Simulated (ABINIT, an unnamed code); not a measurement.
# K2LiGaF6 (Fm-3m): one start, several treatments of the self-energy, part 2 of 2

How much does the gap of K2LiGaF6 (Fm-3m) depend on the approximation to the self-energy?

ABINIT 10.8.3; PBEsol and many-body steps on it, plane waves. Known limits of the many-body steps: not at the basis limit; no spin-orbit coupling; coarse k mesh.

So far. Step 5 (G0W0, Hybertsen-Louie plasmon pole): Against G0W0 in ABINIT (2×2×2 mesh, 130 bands, screening to 114.3 eV, Godby-Needs plasmon pole), the gap moves by +0.584 eV. Step 6 (G0W0, von der Linden-Horsch plasmon pole): Against G0W0 in ABINIT (2×2×2 mesh, 130 bands, screening to 114.3 eV, Godby-Needs plasmon pole), the gap moves by +0.231 eV.

### Step 7. One-shot Hartree-Fock

This step: one-shot Hartree-Fock on PBEsol, plane waves, norm-conserving pseudopotentials.

Contents of run.abi:

```
acell 3*1.0 Angstrom
rprim 
  -0.000000000000 4.054210000000 4.054210000000
  4.054210000000 -0.000000000000 4.054210000000
  4.054210000000 4.054210000000 -0.000000000000
ntypat 4
znucl 19 3 31 9
natom 10
typat 1 1 2 3 4 4 4 4 4 4
xred 
  0.750000000000 0.750000000000 0.750000000000
  0.250000000000 0.250000000000 0.250000000000
  0.500000000000 0.500000000000 0.500000000000
  0.000000000000 0.000000000000 0.000000000000
  0.761506000000 0.238494000000 0.238494000000
  0.238494000000 0.238494000000 0.761506000000
  0.238494000000 0.761506000000 0.761506000000
  0.238494000000 0.761506000000 0.238494000000
  0.761506000000 0.238494000000 0.761506000000
  0.761506000000 0.761506000000 0.238494000000
pp_dirpath "pseudos"
pseudos "K.upf, Li.upf, Ga.upf, F.upf"
ecut 45
ngkpt 2 2 2
nshiftk 1
shiftk 0 0 0
kptopt 1
chksymbreak 0
istwfk *1
occopt 1
irdwfk 1
optdriver 4
nband 46
gwcalctyp 5
ecutsigx 45
symsigma 1
nkptgw 1
kptgw 
  0.0000000000 0.0000000000 0.0000000000
bdgw 
  40 46
ixc_sigma 40
fftgw 31
indata_prefix "in"
outdata_prefix "out"
tmpdata_prefix "tmp"
```

The run is started by

```
$ OMP_NUM_THREADS=1 mpirun -n 4 abinit run.abi > log
```

Numbers of over 12 decimals in the logs are rounded to 6 here.

Output:

```text
.Version 10.8.3 of ABINIT. v10.8.2 released Aug 2026.

 Symmetries : space group Fm -3 m (#225); Bravais cF (face-center cubic)
[... echo of the input left out ...]
== DATASET  1 ==================================================================
-   mpi_nproc: 4, omp_nthreads: 1 (-1 if OMP is not activated)

--- !DatasetInfo
iteration_state: {dtset: 1, }
dimensions: {natom: 10, nkpt: 3, mband: 46, nsppol: 1, nspinor: 1, nspden: 1, mpw: 12986, }
cutoff_energies: {ecut:  45.0, pawecutdg:  -1.0, }
[...]
44   9.949 -11.211  -5.658   0.000   1.000   0.000  -5.658   5.553  15.502
       45   9.949 -11.211  -5.658   0.000   1.000   0.000  -5.658   5.553  15.502
       46   9.949 -11.211  -5.658   0.000   1.000   0.000  -5.658   5.553  15.502

== END DATASET(S) ==============================================================
================================================================================

 -outvars: echo values of variables after computation  --------
           etotal      0.0000000000E+00
            nband          46
             nkpt           3
          spgroup         225
 [... the other variables as echoed above ...]

 Calculation completed.
```

Hardware: 4 MPI ranks of Intel Xeon Platinum 8375C at 2.90GHz (Ice Lake), shared host.

Numbers from this step:

```yaml
quasiparticle_gap_on_the_points_computed: 18.41 eV
starting_gap_on_the_mesh: 6.016 eV
k_of_the_valence_top: 0, 0, 0
k_of_the_conduction_bottom: 0, 0, 0
least_direct_quasiparticle_gap_on_the_computed_points: 18.41 eV
```

Against G0W0 in ABINIT (2×2×2 mesh, 130 bands, screening to 114.3 eV, Godby-Needs plasmon pole), the gap moves by +8.262 eV.

### Step 8. Screening, 2×2×2 mesh, 130 bands, screening to 114.3 eV

This step: RPA screening on PBEsol, plane waves, norm-conserving pseudopotentials.

run.abi, as its differences from that of step 7:

```diff
@@ -31,14 +31,14 @@
 irdwfk 1
-optdriver 4
-nband 46
-gwcalctyp 5
-ecutsigx 45
-symsigma 1
-nkptgw 1
-kptgw 
-  0.0000000000 0.0000000000 0.0000000000
-bdgw 
-  40 46
-ixc_sigma 40
-fftgw 31
+optdriver 3
+nband 130
+ecuteps 4.2
+inclvkb 2
+awtr 1
+symchi 1
+gwcalctyp 2
+nfreqre 16
+freqremax 40 eV
+nfreqim 8
+spmeth 1
+nomegasf 120
 indata_prefix "in"
```

Output:

```text
.Version 10.8.3 of ABINIT. v10.8.2 released Aug 2026.

 Symmetries : space group Fm -3 m (#225); Bravais cF (face-center cubic)
[... echo of the input left out ...]
== DATASET  1 ==================================================================
-   mpi_nproc: 4, omp_nthreads: 1 (-1 if OMP is not activated)

--- !DatasetInfo
iteration_state: {dtset: 1, }
dimensions: {natom: 10, nkpt: 3, mband: 130, nsppol: 1, nspinor: 1, nspden: 1, mpw: 12986, }
cutoff_energies: {ecut:  45.0, pawecutdg:  -1.0, }
electrons: {nelect:   8.40000000E+01, charge:   0.00000000E+00, occopt:   1.00000000E+00, tsmear:   1.00000000E-02, }

 SCREENING: Calculation of the susceptibility and dielectric matrices

 Based on a program developped by R.W. Godby, V. Olevano, G. Onida, and L. Reining.
 Incorporated in ABINIT by V. Olevano, G.-M. Rignanese, and M. Torrent.
.Using double precision arithmetic ; gwpc =  8

[... cell and pseudopotentials left out ...]
--------------------------------------------------------------------------------

 ==== K-mesh for the wavefunctions ====
 Number of points in the irreducible wedge :     3
[... list of points left out ...]
 Together with 48 symmetry operations and time-reversal symmetry
 yields     8 points in the full Brillouin Zone.

 ==== Q-mesh for the screening function ====
 Number of points in the irreducible wedge :     3
[... list of points left out ...]
 Together with 48 symmetry operations and time-reversal symmetry
 yields     8 points in the full Brillouin Zone.

 setmesh: FFT mesh size selected  =    45x   45x   45
          total number of points  =        91125

 vcoul_init : cutoff-mode = AUXILIARY_FUNCTION
 q-points for optical limit:   1
     1)      0.000010    0.000020    0.000030

- screening: taking advantage of time-reversal symmetry
- Maximum band index for partially occupied states nbvw = 42
- Remaining bands to be divided among processors   nbcw = 88
- Number of bands treated by each node ~22

 Number of electrons calculated from density =   84.0000; Expected =   84.0000
 average of density, n =  0.093397
 r_s =    1.3673
 omega_plasma =   29.4797 [eV]

 calculating chi0 at frequencies [eV] :
  1    0.000000E+00    0.000000E+00
  2    2.666667E+00    0.000000E+00
  3    5.333333E+00    0.000000E+00
[...]
23    0.000000E+00    7.507958E+01
 24    0.000000E+00    1.057129E+02

--------------------------------------------------------------------------------
  q-point number  1        q = ( 0.000000, 0.000000, 0.000000) [r.l.u.]
--------------------------------------------------------------------------------
[... chi0 elements left out ...]
  [... further frequencies ...]

 No. of calculated frequencies >  15, stop printing
 For q-point:  0.000010 0.000020 0.000030
  dielectric constant =   2.0924
  dielectric constant without local fields =   2.2663

  Average fulfillment of the sum rule on Im[epsilon] for q-point    1 :     32.37  [%]
[... wings left out ...]
  q-point number  2        q = ( 0.500000, 0.000000, 0.000000) [r.l.u.]
--------------------------------------------------------------------------------
[... chi0 elements left out ...]
  [... further frequencies ...]

 No. of calculated frequencies >  15, stop printing
  Average fulfillment of the sum rule on Im[epsilon] for q-point    2 :     36.95  [%]

 [... 1 further q-points ...]
```

This step gave:

| Quantity | Value |
| --- | --- |
| ε∞ with local fields, on this mesh, along the program's q direction | 2.092 |
| the same without local fields | 2.266 |
| plasma frequency | 29.48 eV |
| plane waves in the screening matrix | 339 |

### Step 9. G0W0, contour deformation

This step: G0W0 on PBEsol, plane waves, norm-conserving pseudopotentials.

run.abi, as its differences from that of step 8:

```diff
@@ -31,14 +31,14 @@
 irdwfk 1
-optdriver 3
+optdriver 4
 nband 130
+gwcalctyp 2
+ecutsigx 45
+symsigma 1
+nkptgw 1
+kptgw 
+  0.0000000000 0.0000000000 0.0000000000
+bdgw 
+  40 46
 ecuteps 4.2
-inclvkb 2
-awtr 1
-symchi 1
-gwcalctyp 2
-nfreqre 16
-freqremax 40 eV
-nfreqim 8
-spmeth 1
-nomegasf 120
+irdscr 1
 indata_prefix "in"
```

Output:

```text
.Version 10.8.3 of ABINIT. v10.8.2 released Aug 2026.

 Symmetries : space group Fm -3 m (#225); Bravais cF (face-center cubic)
[... echo of the input left out ...]
== DATASET  1 ==================================================================
-   mpi_nproc: 4, omp_nthreads: 1 (-1 if OMP is not activated)

--- !DatasetInfo
iteration_state: {dtset: 1, }
dimensions: {natom: 10, nkpt: 3, mband: 130, nsppol: 1, nspinor: 1, nspden: 1, mpw: 12986, }
cutoff_energies: {ecut:  45.0, pawecutdg:  -1.0, }
[...]
41   0.077 -22.688 -30.160   5.255   0.797  -0.255 -24.455  -1.767  -1.690
[...]
46   9.949 -11.211  -5.658  -2.589   0.886  -0.129  -8.585   2.626  12.574
       46   0.000   0.000   0.000  -0.001   0.000   0.000  -0.001  -0.001  -0.001

== END DATASET(S) ==============================================================
================================================================================

 -outvars: echo values of variables after computation  --------
           etotal      0.0000000000E+00
            nband         130
             nkpt           3
          spgroup         225
 [... the other variables as echoed above ...]

 Calculation completed.
```

Numbers from this step:

```
G0W0 gap on the points computed              : 10.09 eV
starting gap on the mesh                     : 6.016 eV
k of the valence top                         : 0, 0, 0
k of the conduction bottom                   : 0, 0, 0
least direct G0W0 gap on the computed points : 10.09 eV
```

Against G0W0 in ABINIT (2×2×2 mesh, 130 bands, screening to 114.3 eV, Godby-Needs plasmon pole), the gap moves by −0.049 eV.

### Step 10. The runs together

```tsv
run	mesh	bands	screening cutoff (eV)	DFT gap (eV)	gap on the mesh (eV)	direct (eV)	ε∞ used
G0W0, Godby-Needs plasmon pole	2×2×2	130	114.3	6.016	10.144	10.144	2.09
G0W0, Hybertsen-Louie plasmon pole	2×2×2	130	114.3	6.016	10.728	10.728	2.09
G0W0, von der Linden-Horsch plasmon pole	2×2×2	130	114.3	6.016	10.375	10.375	2.09
one-shot Hartree-Fock	2×2×2	-	-	6.016	18.406	18.406	-
G0W0, contour deformation	2×2×2	130	114.3	6.016	10.095	10.095	2.09
```

### Step 11. What came out

```
G0W0, Godby-Needs plasmon pole           : 10.144 eV
G0W0, Hybertsen-Louie plasmon pole       : 10.728 eV
G0W0, von der Linden-Horsch plasmon pole : 10.375 eV
one-shot Hartree-Fock                    : 18.406 eV
G0W0, contour deformation                : 10.095 eV
known limits                             : not at the basis limit; no spin-orbit coupling; coarse k mesh
```

**Reading.** G0W0, Hybertsen-Louie plasmon pole: +0.584 eV against G0W0, Godby-Needs plasmon pole. G0W0, von der Linden-Horsch plasmon pole: +0.231 eV against G0W0, Godby-Needs plasmon pole. One-shot Hartree-Fock: +8.262 eV against G0W0, Godby-Needs plasmon pole. G0W0, contour deformation: −0.049 eV against G0W0, Godby-Needs plasmon pole. Bare exchange alone opens the gap to 18.41 eV; against G0W0, correlation takes back 8.26 eV. Bands and cutoff are finite, so the gap is not at the basis limit. The miss can reach some tenths of an eV and take either sign; the mesh is an error of its own. In the G0W0 runs levels were corrected at 1 k point alone, so a gap called «on the mesh» is the least over those, and an edge elsewhere would be missed. The 2×2×2 mesh is coarse for this cell, which bears on the long-range parts of exchange and screening. The many-body steps are scalar-relativistic: spin-orbit coupling is not in them.

[Paths, hosts, dates, memory and timing lines, banners, echoed tables and standing remarks are left out of the program output.]

[Logs are printed without paths, hosts, clocks, repeated set-up lines and the standing remarks that a program may print on its own settings, such as how far it seeks lower states.]

[Runs of the session that timed out or met a known fault of the program may be left out.]

[Hosts, paths, dates, database ids (printed as entryN), source tags and the programs' standing remarks are cut or masked in the printed files.]

[G0W0 gaps are taken among the corrected bands and points alone; a level outside them can change the order at an edge.]

[Where the unnamed code stands beside ABINIT at settings called matched, ABINIT's density can come from a denser mesh and the files from another edition; pairs whose starting gaps differed by over 0.03 eV were left out, so agreement reads better than it is.]
